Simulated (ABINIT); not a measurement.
# Quasiparticle gap of CaF2 (Fluorite) in ABINIT, part 3 of 3

Aim: the G0W0 gap of CaF2 (Fluorite) on PBE, step by step.

ABINIT 10.8.3; PBE and many-body steps on it, plane waves. Known limits of the many-body steps: not at the basis limit; coarse k mesh.

So far. Step 4 (Empty states on the mesh, 4×4×4 mesh, 86 bands): On this mesh the gap is 7.332 eV. Step 5 (Screening, 4×4×4 mesh, 78 bands, screening to 136.1 eV): Local fields lower ε∞ by 7 %. On a Γ-centred mesh this coarse the value itself is usually too large, while a short band sum pulls it down.

### 6. Self-energy, 4×4×4 mesh, 78 bands, screening to 136.1 eV

The self-energy is evaluated for the states that the input lists, and the levels follow from it, in one-shot runs by the linearised quasiparticle equation.

This step: G0W0 on PBE, plane waves, norm-conserving pseudopotentials.

File run.abi:

```
acell 3*1.0 Angstrom
rprim 
  -0.000000000000 2.731000000000 2.731000000000
  2.731000000000 0.000000000000 2.731000000000
  2.731000000000 2.731000000000 -0.000000000000
ntypat 2
znucl 20 9
natom 3
typat 1 2 2
xred 
  0.000000000000 0.000000000000 0.000000000000
  0.250000000000 0.250000000000 0.250000000000
  0.750000000000 0.750000000000 0.750000000000
pp_dirpath "pseudos"
pseudos "Ca.upf, F.upf"
ecut 36
ngkpt 4 4 4
nshiftk 1
shiftk 0 0 0
kptopt 1
chksymbreak 0
istwfk *1
occopt 1
irdwfk 1
optdriver 4
nband 78
gwcalctyp 0
ecutsigx 36
symsigma 1
nkptgw 2
kptgw 
  0.5000000000 0.5000000000 0.0000000000
  0.0000000000 0.0000000000 0.0000000000
bdgw 
  10 14
  10 15
ecuteps 5
irdscr 1
ppmodel 1
indata_prefix "in"
outdata_prefix "out"
tmpdata_prefix "tmp"
```

Started as:

```bash
$ OMP_NUM_THREADS=1 mpirun -n 8 abinit run.abi > log
```

Numbers of over 12 decimals in the logs are rounded to 6 here.

Log:

```text
.Version 10.8.3 of ABINIT. v10.8.2 released Aug 2026.

 Symmetries : space group Fm -3 m (#225); Bravais cF (face-center cubic)
[... echo of the input left out ...]
== DATASET  1 ==================================================================
-   mpi_nproc: 8, omp_nthreads: 1 (-1 if OMP is not activated)

--- !DatasetInfo
iteration_state: {dtset: 1, }
dimensions: {natom: 3, nkpt: 8, mband: 78, nsppol: 1, nspinor: 1, nspden: 1, mpw: 2874, }
cutoff_energies: {ecut:  36.0, pawecutdg:  -1.0, }
electrons: {nelect:   2.40000000E+01, charge:   0.00000000E+00, occopt:   1.00000000E+00, tsmear:   1.00000000E-02, }

 SIGMA: Calculation of the GW corrections

 Based on a program developped by R.W. Godby, V. Olevano, G. Onida, and L. Reining.
 Incorporated in ABINIT by V. Olevano, G.-M. Rignanese, and M. Torrent.
.Using double precision arithmetic ; gwpc =  8

[... cell and pseudopotentials left out ...]
--------------------------------------------------------------------------------

 ==== K-mesh for the wavefunctions ====
 Number of points in the irreducible wedge :     8
[... list of points left out ...]
 Together with 48 symmetry operations and time-reversal symmetry
 yields    64 points in the full Brillouin Zone.

 ==== Q-mesh for screening function ====
 Number of points in the irreducible wedge :     8
[... list of points left out ...]
 Together with 48 symmetry operations and time-reversal symmetry
 yields    64 points in the full Brillouin Zone.

 vcoul_init : cutoff-mode = AUXILIARY_FUNCTION
 q-points for optical limit:   1
     1)      0.000010    0.000020    0.000030
 setmesh: FFT mesh size selected  =    40x   40x   40
          total number of points  =        64000

 Number of electrons calculated from density =   24.0000; Expected =   24.0000
 average of density, n =  0.087301
 r_s =    1.3984
 omega_plasma =   28.5013 [eV]

 === KS Band Gaps ===
  >>>> For spin  1
   Minimum direct gap =   7.5850 [eV], located at k-point      :   0.0000  0.0000  0.0000
   Fundamental gap    =   7.3322 [eV], Top of valence bands at :   0.5000  0.5000  0.0000
                                       Bottom of conduction at :   0.0000  0.0000  0.0000
 SIGMA fundamental parameters:
 PLASMON POLE MODEL  1
 number of plane-waves for SigmaX                 2741
 number of plane-waves for SigmaC and W            137
 number of plane-waves for wavefunctions          2741
 number of bands                                    78
 number of independent spin polarizations            1
 number of spinorial components                      1
 number of k-points in IBZ                           8
 number of q-points in IBZ                           8
 number of symmetry operations                      48
 number of k-points in BZ                           64
 number of q-points in BZ                           64
 number of frequencies for dSigma/dE                 9
 frequency step for dSigma/dE [eV]                0.25
 number of omega for Sigma on real axis              0
 max omega for Sigma on real axis  [eV]           0.00
 zcut for avoiding poles [eV]                     0.10

 EPSILON^-1 parameters (SCR file):
 dimension of the eps^-1 matrix on file            137
 dimension of the eps^-1 matrix used               137
 number of plane-waves for wavefunctions          2741
 number of bands                                    78
 number of q-points in IBZ                           8
 number of frequencies                               2
 number of real frequencies                          1
 number of imag frequencies                          1

 matrix elements of self-energy operator (all in [eV])

 Perturbative Calculation

--- !SelfEnergy_ee
iteration_state: {dtset: 1, }
kpoint     : [   0.500,    0.500,    0.000, ]
spin       : 1
KS_gap     :    8.145
QP_gap     :   12.556
Delta_QP_KS:    4.411
data: !SigmaeeData |
     Band     E0 <VxcDFT>   SigX SigC(E0)      Z dSigC/dE  Sig(E)    E-E0       E
       10   0.851 -22.573 -30.056   5.074   0.819  -0.221 -24.546  -1.973  -1.122
       11   0.851 -22.573 -30.056   5.074   0.819  -0.221 -24.546  -1.973  -1.122
       12   1.210 -23.182 -30.691   5.162   0.819  -0.222 -25.104  -1.922  -0.712
       13   9.354 -13.312  -7.380  -3.099   0.879  -0.138 -10.822   2.490  11.844
       14  10.751 -15.901  -8.397  -3.635   0.875  -0.143 -12.515   3.386  14.137

--- !SelfEnergy_ee
iteration_state: {dtset: 1, }
kpoint     : [   0.000,    0.000,    0.000, ]
spin       : 1
KS_gap     :    7.585
QP_gap     :   10.560
Delta_QP_KS:    2.975
data: !SigmaeeData |
     Band     E0 <VxcDFT>   SigX SigC(E0)      Z dSigC/dE  Sig(E)    E-E0       E
       10   0.957 -22.744 -30.279   5.103   0.819  -0.221 -24.736  -1.993  -1.036
       11   0.957 -22.744 -30.279   5.103   0.819  -0.221 -24.736  -1.993  -1.036
       12   0.957 -22.744 -30.279   5.103   0.819  -0.221 -24.736  -1.993  -1.036
       13   8.542  -9.286  -5.096  -3.089   0.892  -0.121  -8.304   0.982   9.524
       14  10.399 -14.763  -7.258  -3.683   0.876  -0.141 -11.413   3.350  13.749
       15  10.399 -14.763  -7.258  -3.683   0.876  -0.141 -11.413   3.350  13.749

== END DATASET(S) ==============================================================
================================================================================

 -outvars: echo values of variables after computation  --------
           etotal      0.0000000000E+00
            nband          78
             nkpt           8
          spgroup         225
 [... the other variables as echoed above ...]

 Calculation completed.
```

Wall time 2.9 s (8 MPI ranks of AMD EPYC 9R45, shared host); peak memory 0.16 GiB.

Numbers from this step:

- G0W0 gap on the points computed: 10.24 eV
- starting gap on the mesh: 7.332 eV
- k of the valence top: 0.5, 0.5, 0
- k of the conduction bottom: 0, 0, 0
- Z at the valence top: 0.819
- Z at the conduction bottom: 0.892
- least direct G0W0 gap on the computed points: 10.56 eV

The gap on the mesh goes from 7.33 eV to 10.24 eV, a correction of +2.90 eV.

Limits: finite bands, cutoff and mesh; coarse k mesh. v1 is the top filled band, c1 the lowest empty one. The levels before and after the correction (eV, zero at the valence-band top of each column):

|  | conduction bottom | valence top |
| --- | --- | --- |
| Kohn-Sham | 7.33 | 0.00 |
| G0W0 | 10.24 | 0.00 |

```
                       level  energy (eV)
Kohn-Sham  (0.5 0.5 0) v3-v2       -0.358
Kohn-Sham     (0.5 0.5 0) v1        0.000
Kohn-Sham     (0.5 0.5 0) c1        8.145
Kohn-Sham     (0.5 0.5 0) c2        9.541
Kohn-Sham            Γ v3-v1       -0.253
Kohn-Sham               Γ c1        7.332
Kohn-Sham            Γ c2-c3        9.190
     G0W0  (0.5 0.5 0) v3-v2       -0.410
     G0W0     (0.5 0.5 0) v1        0.000
     G0W0     (0.5 0.5 0) c1       12.556
     G0W0     (0.5 0.5 0) c2       14.849
     G0W0            Γ v3-v1       -0.324
     G0W0               Γ c1       10.236
     G0W0            Γ c2-c3       14.461
```

### 7. Where the time went

Times are wall times on 8 MPI ranks of AMD EPYC 9R45, shared host, good to a factor of about two.

```
                          step   time  share  memory (GiB)
                  ground state  3.8 s   14 %          0.62
bands along the symmetry lines  5.1 s   19 %          0.57
      empty states on the mesh  9.7 s   36 %           3.9
                     screening  5.6 s   21 %           1.2
                   self-energy  2.9 s   11 %          0.16
```

### 8. What came out

```yaml
pbe_gap: 7.33 eV, indirect
g0w0_gap_on_the_mesh: 10.24 eV
gw_settings: 4×4×4 mesh, 78 bands, screening to 136.1 eV, Godby-Needs plasmon pole
known_limits: not at the basis limit; coarse k mesh
```

What this shows: G0W0 moves the gap on the mesh from 7.33 eV to 10.24 eV (+2.90 eV), with Z of 0.82 and 0.89 at the edges. Local fields lower the RPA ε∞ on this mesh from 2.36 to 2.18; a Γ-centred mesh this coarse tends to raise both, most where the direct gap is narrow, while a short band sum lowers them. Only 2 of the mesh's irreducible points were corrected, so a valley elsewhere could overtake. The dearest step here is «empty states on the mesh». Bands and cutoff are finite, so the gap is not at the basis limit. The miss can reach some tenths of an eV and take either sign; the mesh is an error of its own. In the G0W0 run levels were corrected at 2 k points alone, so a gap called «on the mesh» is the least over those, and an edge elsewhere would be missed. The 4×4×4 mesh is coarse for this cell, which bears on the long-range parts of exchange and screening.

[Paths, hosts, dates, memory and timing lines, banners, echoed tables and standing remarks are left out of the program output.]

[Logs are printed without paths, hosts, clocks, repeated set-up lines and the standing remarks that a program may print on its own settings, such as how far it seeks lower states.]

[Runs of the session that timed out or met a known fault of the program may be left out.]

[Hosts, paths, dates, database ids (printed as entryN), source tags and the programs' standing remarks are cut or masked in the printed files.]

[G0W0 gaps are taken among the corrected bands and points alone; a level outside them can change the order at an edge.]

[Where the unnamed code stands beside ABINIT at settings called matched, ABINIT's density can come from a denser mesh and the files from another edition; pairs whose starting gaps differed by over 0.03 eV were left out, so agreement reads better than it is.]
